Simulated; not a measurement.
# Charge state −1 of V_O (site 2) in Sc2Si2O7 (C2/m), part 2 of 2

Aim: the structure, spin and electronic states of V_O (site 2) in Sc2Si2O7 (C2/m) with charge −1. The model is a cell of 88 host atoms with 1 O taken out.

Plane-wave PAW DFT, PBEsol; relaxation and single points of a defect supercell at fixed charge in a uniform background.

So far. Step 2 (Geometry, PBEsol): Among the atoms that came to bonding distance: Si69–Si4 2.52 Å (from 3.23).

## Step 3: Single point on the relaxed structure

Level of this step: plane-wave PAW DFT, PBEsol; single point of a charged defect supercell on the structure relaxed with PBEsol.

This run also reports how far each state near the gap is spread, and the spin density at the nuclei.

Contents of qm1_M1.point/input.yaml:

```yaml
crystal:
  checkpoint: "../qm1_M1.relax.run"
  host: checkpoint
total_charge: -1
basis:
  ecutwfc: 420
  xc_grid: 2
hamiltonian:
  xc: pbesol
kpoints:
  mp_grid: { grid: [1, 1, 1], shift: [0.25, 0.25, 0.25] }
magnetization:
  spin_polarized: true
  initial_magnetization: 1
  spin_locking: { lock_magnetization: hard }
scf:
  occupations: { method: fixed }
  max_iter: 80
output:
  forces: true
  eigenvalues: true
  charged_corrections:
    epsilon: [[3.73, 0.0, 0.05], [0.0, 3.63, 0.0], [0.05, 0.0, 3.43]]
    static_epsilon: [[12.14, 0.0, -0.56], [0.0, 10.01, 0.0], [-0.56, 0.0, 9.26]]
    defect_position: [0.5, 0.5, 0.25]
  eigenstates: { localisation: true }
  populations: true
  efg: {}
checkpoint:
  read: "../qm1_M1.relax.run"
  write: "../qm1_M1.point.run"
  compress: false
  write_wavefunctions: false
  write_every: 100000
```

Started as:

```console
> dft run input.yaml --threads 4 --pin off --max-ram 6594MiB --backend cpu --events-out ev --progress --plain --runs-dir out
```

Numbers of over 12 decimals in the logs are rounded to 6 here.

The log of the run:

```text
[...]
crystal.checkpoint: the structure is that of <dir>, a `relax` run, at its step 8: its result, under pbesol at a charge of -1 e; 87 atoms read, 0 with a starting moment; crystal.structure_sha256 for this input is
[...]
Crystal: 87 atoms, lattice volume = 1007.894 Å³
Basis set: ecut = 420 eV, 19713 PW (Γ), exchange–correlation on 144×144×128 points (8 copies of the dense FFT grid, shifted against one another)
Bands: 373, of which v1, the nominal top of the filled ones, is band 286 counted from 1 (285 counted from 0)
Symmetry: 1 space group operations
[...]
k-points: 1
[...]
Stability of the state it starts from, as read at its close in the collinear treatment: not read negative (Ritz values of 1 − χ₀K, real part plus size of imaginary part, from 1.1 to 1.3, by its mixing steps under no symmetry); [...]
Starting moments: Σ|m| = 1 μB on 87 of 87 sites; this step starts from the density that it was given
[...]
SCF iter   1: F=—  HF=-74701.270720 eV  |F-HF|=—  |Δ(HF+E_count)|=         —  Δρ=6.09e-7 (↑6.09e-7 ↓5.79e-7)  dr2=1.79e-8  dr2_m=7.37e-11  M=1.000 μB ∫|m|=1.117 μB  β_m=0.30  ethr=9.94e-12  ⟨swp⟩=3.5  Hψ=1801  notcnv=0
[...]
SCF iter   2: F=-74701.270720 eV  HF=-74701.270720 eV  |F-HF|=5.18e-9  |Δ(HF+E_count)|=   3.06e-9  Δρ=4.50e-7 (↑4.50e-7 ↓4.48e-7)  dr2=1.13e-8  dr2_m=1.22e-11  M=1.000 μB ∫|m|=1.117 μB  ethr=3.14e-12  ⟨swp⟩=2.0  Hψ=1073  notcnv=0
SCF 1 converged in 2 iterations: F = -74701.270720 eV  dr2 = 1.13e-8
[...]
SCF converged after 2 iterations
[...]
Magnetization: 1.0000 μB (286.0000 up, 285.0000 down)
Absolute magnetization: 1.1146 μB (∫|ρ↑−ρ↓|, with the PAW one-centre terms)
[...]
Per-site moments (μB) at R_I (Å): [(0.036579, 0.856897), (0.036648, 0.856933), (0.000470222, 0.668028), [... 84 left out ...]
Free energy (F): -74701.270720 eV
[...]
Internal energy: -74701.270720 eV  (E = F + TS)
E sigma→0 (E₀):  -74701.270720 eV
Fermi energy:    10.652488 (↑ 10.652488, ↓ 6.804259) eV
[...]
--- Forces (eV/Å), atoms counted from 1 ---
  atom   1  Sc    -0.00207709    -0.00082449     0.00159936
  atom   2  Sc    -0.00093561     0.00158837     0.00187874
  [... 1 atom left out ...]
  atom   4  Si     0.00092496    -0.00031075     0.00576000
  atom   5  O      0.00097515     0.00397381    -0.00149479
  [... 2 atoms left out ...]
  atom   8  O      0.00149007    -0.00552849    -0.00205619
  [... 1 atom left out ...]
  atom  10  O     -0.00203052    -0.00065742     0.00152995
  [... 16 atoms left out ...]
  atom  27  O      0.00161270     0.00098803    -0.00037915
  atom  28  O      0.00001434     0.00187855    -0.00022667
  [... 40 atoms left out ...]
  atom  69  Si     0.00058900     0.00066359    -0.00500684
  [... 2 atoms left out ...]
  atom  72  O     -0.00120357     0.00329435     0.00173624
  atom  73  O     -0.00091027    -0.00411060     0.00229499
  [... 2 atoms left out ...]
  atom  76  O     -0.00003726    -0.00014399    -0.00215280
  [... 11 atoms left out ...]
  max |Σ_I F_I| component: 2.62e-5 eV/Å
--- PAW observables at the nuclei: V_zz in 10²¹ V/m², potentials from the cell's mean, atoms counted from 1 ---
  [... 6 lines on atoms farther from the defect left out ...]
  atom   4  Si V_zz =    -1.229687   η = 0.3927   by run symmetry: allowed
            electrostatic potential = -1358.793146 V   contact ρ = 12756.413993 e/Å³   contact ρ_s (e/Å³): all electrons +0.116965, valence +0.116469
  atom   5  O  V_zz =    +5.245290   η = 0.3743   by run symmetry: allowed
[...]
atom   8  O  V_zz =    +5.245629   η = 0.3744   by run symmetry: allowed
[...]
atom  10  O  V_zz =    +5.579807   η = 0.5890   by run symmetry: allowed
[...]
atom  27  O  V_zz =    +4.851435   η = 0.2870   by run symmetry: allowed
[...]
atom  28  O  V_zz =    +4.852187   η = 0.2877   by run symmetry: allowed
[...]
atom  69  Si V_zz =    -1.233204   η = 0.3915   by run symmetry: allowed
[...]
atom  72  O  V_zz =    +5.245226   η = 0.3746   by run symmetry: allowed
[...]
atom  73  O  V_zz =    +5.245355   η = 0.3743   by run symmetry: allowed
[...]
atom  76  O  V_zz =    +5.580502   η = 0.5891   by run symmetry: allowed
[...]
F Makov-Payne    = n/a  (the rows are of the electrons' constant alone; dft place-levels tells what screens the charge)
[...]
--- Band table (eV) ---
[...]
--- Löwdin populations: 87 sites ---
  site symbol       q [e]    m [muB]
     0     Sc      9.7494     0.0627
     1     Sc      9.7494     0.0628
  [... 1 atom left out ...]
     3     Si      2.7761     0.0043
     4      O      6.7587    -0.0011
  [... 2 atoms left out ...]
     7      O      6.7587    -0.0011
  [... 1 atom left out ...]
     9      O      6.7459    -0.0003
  [... 16 atoms left out ...]
    26      O      6.7578    -0.0008
    27      O      6.7578    -0.0008
  [... 40 atoms left out ...]
    68     Si      2.7761     0.0043
  [... 2 atoms left out ...]
    71      O      6.7587    -0.0011
    72      O      6.7587    -0.0011
  [... 2 atoms left out ...]
    75      O      6.7458    -0.0003
  [... 11 atoms left out ...]
  spilling = 0.007977 (of n_electrons = 571.000000)
```

Elapsed: 48 s, on 4 threads of Arm Neoverse V2, shared host; peak memory 3.5 GiB; 3.1 min of CPU time.

States next to the filling edge at the first k-point, on the run's own zero (eigenstates.tsv). The participation number counts the atoms that a state is spread over, of 87; bands count from 0.

| spin | band | energy (eV) | occupation | participation | largest share on | share |
| --- | --- | --- | --- | --- | --- | --- |
| down | 279 | 5.878 | 1.00 | 11.0 | O86 | 0.15 |
| down | 280 | 5.885 | 1.00 | 28.8 | O8 | 0.07 |
| down | 281 | 5.923 | 1.00 | 12.9 | O33 | 0.13 |
| down | 282 | 5.940 | 1.00 | 10.7 | O43 | 0.14 |
| down | 283 | 5.995 | 1.00 | 29.5 | O43 | 0.06 |
| down | 284 | 6.804 | 1.00 | 9.4 | Si4 | 0.18 |
| down | 285 | 10.774 | 0.00 | 26.8 | Sc12 | 0.05 |
| down | 286 | 10.912 | 0.00 | 19.0 | Sc12 | 0.10 |
| down | 287 | 10.945 | 0.00 | 17.2 | Sc2 | 0.11 |
| down | 288 | 10.981 | 0.00 | 20.0 | Sc34 | 0.08 |
| down | 289 | 11.104 | 0.00 | 19.2 | Sc13 | 0.10 |
| up | 280 | 5.883 | 1.00 | 28.9 | O8 | 0.07 |
| up | 281 | 5.922 | 1.00 | 12.9 | O33 | 0.13 |
| up | 282 | 5.940 | 1.00 | 10.7 | O43 | 0.14 |
| up | 283 | 5.994 | 1.00 | 29.5 | O43 | 0.06 |
| up | 284 | 6.801 | 1.00 | 9.4 | Si4 | 0.18 |
| up | 285 | 10.652 | 1.00 | 25.3 | Sc67 | 0.06 |
| up | 286 | 10.781 | 0.00 | 13.4 | Sc13 | 0.13 |
| up | 287 | 10.840 | 0.00 | 15.3 | Sc2 | 0.12 |
| up | 288 | 10.886 | 0.00 | 18.9 | Sc34 | 0.09 |
| up | 289 | 10.987 | 0.00 | 17.7 | Sc13 | 0.10 |
| up | 290 | 11.048 | 0.00 | 20.3 | Sc46 | 0.09 |

Under PBEsol at one point at (¼, ¼, ¼), the highest filled state is spin up, spread over 25 of 87 atoms, and the lowest empty one, 0.12 eV above it, is spin down, spread over 27 of 87 atoms.

Löwdin populations of the atoms near the centre, and their excess over far atoms of the same element, which can also hold differences between inequivalent host sites (the log counts sites from 0):

| atom | distance from the centre (Å) | electrons | excess |
| --- | --- | --- | --- |
| Si4 | 1.26 | 2.776 | 0.413 |
| Si69 | 1.26 | 2.776 | 0.413 |
| O76 | 2.36 | 6.746 | -0.021 |
| O10 | 2.36 | 6.746 | -0.021 |
| O8 | 2.45 | 6.759 | -0.008 |
| O5 | 2.45 | 6.759 | -0.008 |
| O73 | 2.45 | 6.759 | -0.008 |
| O72 | 2.45 | 6.759 | -0.008 |

The largest moments in the atoms' spheres: Sc68 0.05, Sc67 0.05, Sc13 0.05, Sc12 0.05, Sc34 0.04, Sc57 0.04 μB.

Contact couplings A = (2/3) μ0 ge μB gN μN ρs / (2S h), for each element's most abundant magnetic isotope:

| atom | isotope | distance from the centre (Å) | contact spin density (e/Å³) | A (MHz) |
| --- | --- | --- | --- | --- |
| Si69 | 29Si | 1.26 | 0.117 | -15.4 |
| Si4 | 29Si | 1.26 | 0.117 | -15.4 |
| Si79 | 29Si | 4.20 | 0.0662 | -8.7 |
| Si15 | 29Si | 4.20 | 0.0661 | -8.7 |
| Sc2 | 45Sc | 3.89 | -0.0477 | -7.7 |
| Sc78 | 45Sc | 3.88 | -0.0476 | -7.7 |
| Sc77 | 45Sc | 3.88 | -0.0476 | -7.7 |
| Sc1 | 45Sc | 3.88 | -0.0476 | -7.7 |
| Sc34 | 45Sc | 6.32 | -0.0452 | -7.3 |
| Sc23 | 45Sc | 6.33 | -0.0451 | -7.3 |

From the caveats of place-levels on the PBEsol run of this state at one point at (¼, ¼, ¼), each cut to its opening words:

- charge −1 (1 μB): how wide its charge is, is not read beside other atoms or cores, and a band state would take no correction
- charge −1 (1 μB): a band-filling correction moves a carrier to the host's band edge, which changes its energy by -0.280 eV
- charge −1 (1 μB): its alignment with the host at atomic sites is doubtful: the mean over the far sites moves by -0.0525 eV from their farther parts to their nearer, more than [...]
- charge −1 (1 μB): its displacements don't fall off away from the defect: farther atoms stand 0.021 Å off the host's places

## Step 4: What came out

```
charge                                                                 : −1
total moment                                                           : 1.00 μB, locked in the input
energy gained in the first finished relaxation of this state as set up : 7.63 eV, from the randomly displaced start
largest displacement from the ideal sites                              : 0.36 Å
atoms nearest to the centre                                            : Si 1.26, Si 1.26, O 2.36, O 2.36, O 2.45, O 2.45, O 2.45, O 2.45 Å
highest filled state at the first k-point                              : spin up, spread over 25 of 87 atoms
lowest empty state at the first k-point                                : 0.12 eV above it, spin down, spread over 27 of 87 atoms
```

**Reading.** At charge −1 the cell relaxes by 7.63 eV from its start (a figure that depends in part on that start) in its first finished relaxation; after the last one (PBEsol) atoms stand up to 0.36 Å from the ideal sites; at the first k-point the highest filled state is spread over 25 of 87 atoms and the lowest empty one lies 0.12 eV above it. place-levels (PBEsol) holds charge −1 at 1 μB, and puts (0/−1) at 4.43 eV (with band filling) above the valence top, with a gap of 4.43 eV. The energy fell by 7.627 eV from the randomly displaced start; against the sites as typed, Si69 ends farthest off, by 0.36 Å, once the mean shift is taken out. Under PBEsol at one point at (¼, ¼, ¼), the place-levels run that reads this state adds a band-filling term of -0.28 eV, which it does where it finds carriers beyond a band edge of the host. Under PBEsol the spin or a carrier reads as spread out; as far as it is, those hyperfine couplings shrink as the cell grows and aren't those of a centre alone. What this leaves open: one k-point off the zone centre stands for the whole zone; PBEsol makes the gap too small and tends to spread out bound carriers.

[Logs are printed without paths, hosts, clocks, repeated set-up lines and the standing remarks that a program may print on its own settings, such as how far it seeks lower states.]

[Hosts, paths, dates, database ids (printed as entryN), source tags and the programs' standing remarks are cut or masked in the printed files.]

[A defect's name tells the site on which it was built; relaxed atoms can leave that site.]

[For some hosts the program warned that the k-mesh of the response run may be too coarse for force constants and the static dielectric constant; such warnings are not shown here.]
